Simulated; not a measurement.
# BAs: gap against volume, fitted and tested on a withheld row

System: BAs, 1 B and 1 As in the cell, space group F-43m. From the study “BAs: band edges against volume”.

Method: DFT PBE, scalar-relativistic, plane waves, PAW. Settings shared by all rows: cutoff 420 eV, 10×10×10 k-mesh, Gaussian occupations, smearing width 0.01 eV. A parabola through the 4 points from -6.8 to 9.2 GPa with the conduction minimum at Γ–X gives a gap of 1.20 eV and a slope of -8 meV/GPa at zero pressure. Semilocal functionals usually give gaps that are too small, and light masses that are too light along with them. Spin–orbit coupling is left out, which can shift and split bands of the heavier elements.

Each row is one run; the cell is scaled evenly and the fractional positions agree within 0.0002.

The table, with one value held back (times on 4 threads of Arm Neoverse V2, shared host):

```
volume (Å³/atom)  gap (eV)   time
          11.819    1.0296    1 s
          12.514    1.0942  1.1 s
           13.07    1.1412  1.1 s
          13.487    1.1737  1.1 s
          14.322         ?  1.3 s
          14.739    1.2594  1.5 s
```

**Question.** Choose a law, fit it, and give the withheld gap (volume = 14.322 Å³/atom).

**Law.** While the same band edges bound the gap, it moves smoothly with the deformation; a parabola in u = ln(V/13.487) holds the slope and its change. In symbols, E_g = c0 + c1 u + c2 u², with gap in eV.

**Fit.** Least squares on 5 rows gives c0 = 1.17364, c1 = 1.01664 and c2 = -0.566691.

```
volume (Å³/atom)          u  computed      fit  computed − fit
          11.819   -0.13202    1.0296  1.02955         0.00005
          12.514  -0.074878    1.0942  1.09434        -0.00014
           13.07  -0.031407    1.1412  1.14115         0.00005
          13.487          0    1.1737  1.17364         0.00006
          14.739   0.088771    1.2594  1.25942        -0.00002
```

The slope at u = 0 is 1.02 eV per unit of ln V, the volume deformation potential of the gap.

**Prediction.** At volume = 14.322 Å³/atom, u = 0.060071, so the law predicts 1.23267 eV. The computed value is 1.2327 eV, within one unit of its last digit of the prediction. The row lies between fitted rows, so this is an interpolation. The miss is of the size of the rounding of the printed values.

[Launcher and loader lines and one remark on files are left out of these logs.]

[Logs are printed without paths, hosts, clocks, repeated set-up lines and the standing remarks that a program may print on its own settings, such as how far it seeks lower states.]

[Hosts, paths, dates, database ids (printed as entryN), source tags and the programs' standing remarks are cut or masked in the printed files.]
